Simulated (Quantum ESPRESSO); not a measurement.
Two runs for the Ti K edge of atom 1 in TiS2 (P-3m1). Run A: Quantum ESPRESSO XSpectra, LDA, excited-electron core hole (neutral cell), 9-atom cell with 5.9 Å between holes, 5×5×5 k points, dipole transitions, Lorentzian half width 0.4 eV. Run B differs in one choice.

Energy from the energy zero of the input (xe0, at the border of filled and empty states); intensity scaled to a mean of 1 over the first 20 eV:

```tsv
E (eV)	A	B
-2.0	0.03	0.03
-1.0	0.04	0.04
0.0	0.09	0.10
1.0	0.15	0.16
2.0	0.15	0.17
3.0	0.13	0.14
4.0	0.13	0.15
5.0	0.15	0.24
6.0	0.42	0.56
7.0	1.08	1.04
8.0	1.49	1.41
9.0	1.99	1.66
10.0	2.27	1.69
11.0	1.66	1.49
12.0	1.03	1.29
13.0	0.89	1.22
14.0	1.16	1.24
15.0	1.40	1.27
16.0	1.14	1.30
17.0	1.26	1.35
18.0	1.46	1.40
19.0	1.31	1.46
20.0	1.66	1.51
21.0	2.00	1.55
22.0	1.97	1.55
23.0	1.71	1.54
24.0	1.68	1.52
25.0	1.57	1.51
26.0	1.40	1.50
27.0	1.65	1.50
28.0	1.61	1.50
29.0	1.47	1.49
30.0	1.82	1.49
31.0	1.73	1.48
32.0	1.80	1.45
```

The database entry behind the starting cell is an old determination (1949), so it need not match the best structure at ambient conditions.

What was changed?
a) the k mesh of the spectrum
b) the broadening
c) the volume of the cell
d) the radius of the reconstruction

(b): run B changes the broadening from Lorentzian half width 0.4 eV to Lorentzian half width 0.47 eV up to 4 eV, rising linearly to 4 eV at 25 eV. Against the first run the r.m.s. difference is 15 %. The highest intensity below 24 eV goes from 10.2 eV (2.28) to 9.6 eV (1.71). Other settings could leave a like mark; this is the one that was changed.

Measured cost of this study's runs, whether or not they are used above (LDA, TiS2, cutoff 40 Ry), on shared hosts:

| program | run | atoms | k-mesh | core hole | hardware | wall time |
| --- | --- | --- | --- | --- | --- | --- |
| Quantum ESPRESSO's pw.x | SCF | 3 | 9×9×5 | – | 4 MPI ranks of Intel Xeon Platinum 8488C (Sapphire Rapids) | 5 s |
| Quantum ESPRESSO's pw.x | SCF | 9 | 5×5×5 | XCH | 4 MPI ranks of Intel Xeon Platinum 8488C (Sapphire Rapids) | 30 s |
| Quantum ESPRESSO's xspectra.x | absorption spectrum | 9 | 5×5×5 | XCH | 4 MPI ranks of Intel Xeon Platinum 8488C (Sapphire Rapids) | 99 s |
| Quantum ESPRESSO's xspectra.x | a stored spectrum broadened anew | 9 | 5×5×5 | XCH | 1 thread of Intel Xeon Platinum 8488C (Sapphire Rapids) | 4.1 s |

Each time is that of one step. Some steps read the files of earlier runs, which need not all be listed here.

[Banner, clock and machine lines of the logs are left out without a mark of their own.]

[Logs are printed without paths, hosts, clocks, repeated set-up lines and the standing remarks that a program may print on its own settings, such as how far it seeks lower states.]

[Hosts, paths, dates, database ids (printed as entryN), source tags and the programs' standing remarks are cut or masked in the printed files.]

[Lists of maxima count a maximum above −3 eV only where it reaches 4 % of the highest in the window and stands out from its surroundings by 2 % of it (1.5 % where it reaches 55 %); shoulders and weaker maxima are passed over, and of the rest the first, up to two pre-edge ones and the few strongest are named.]

[This study's Quantum ESPRESSO runs used version 7.5.]
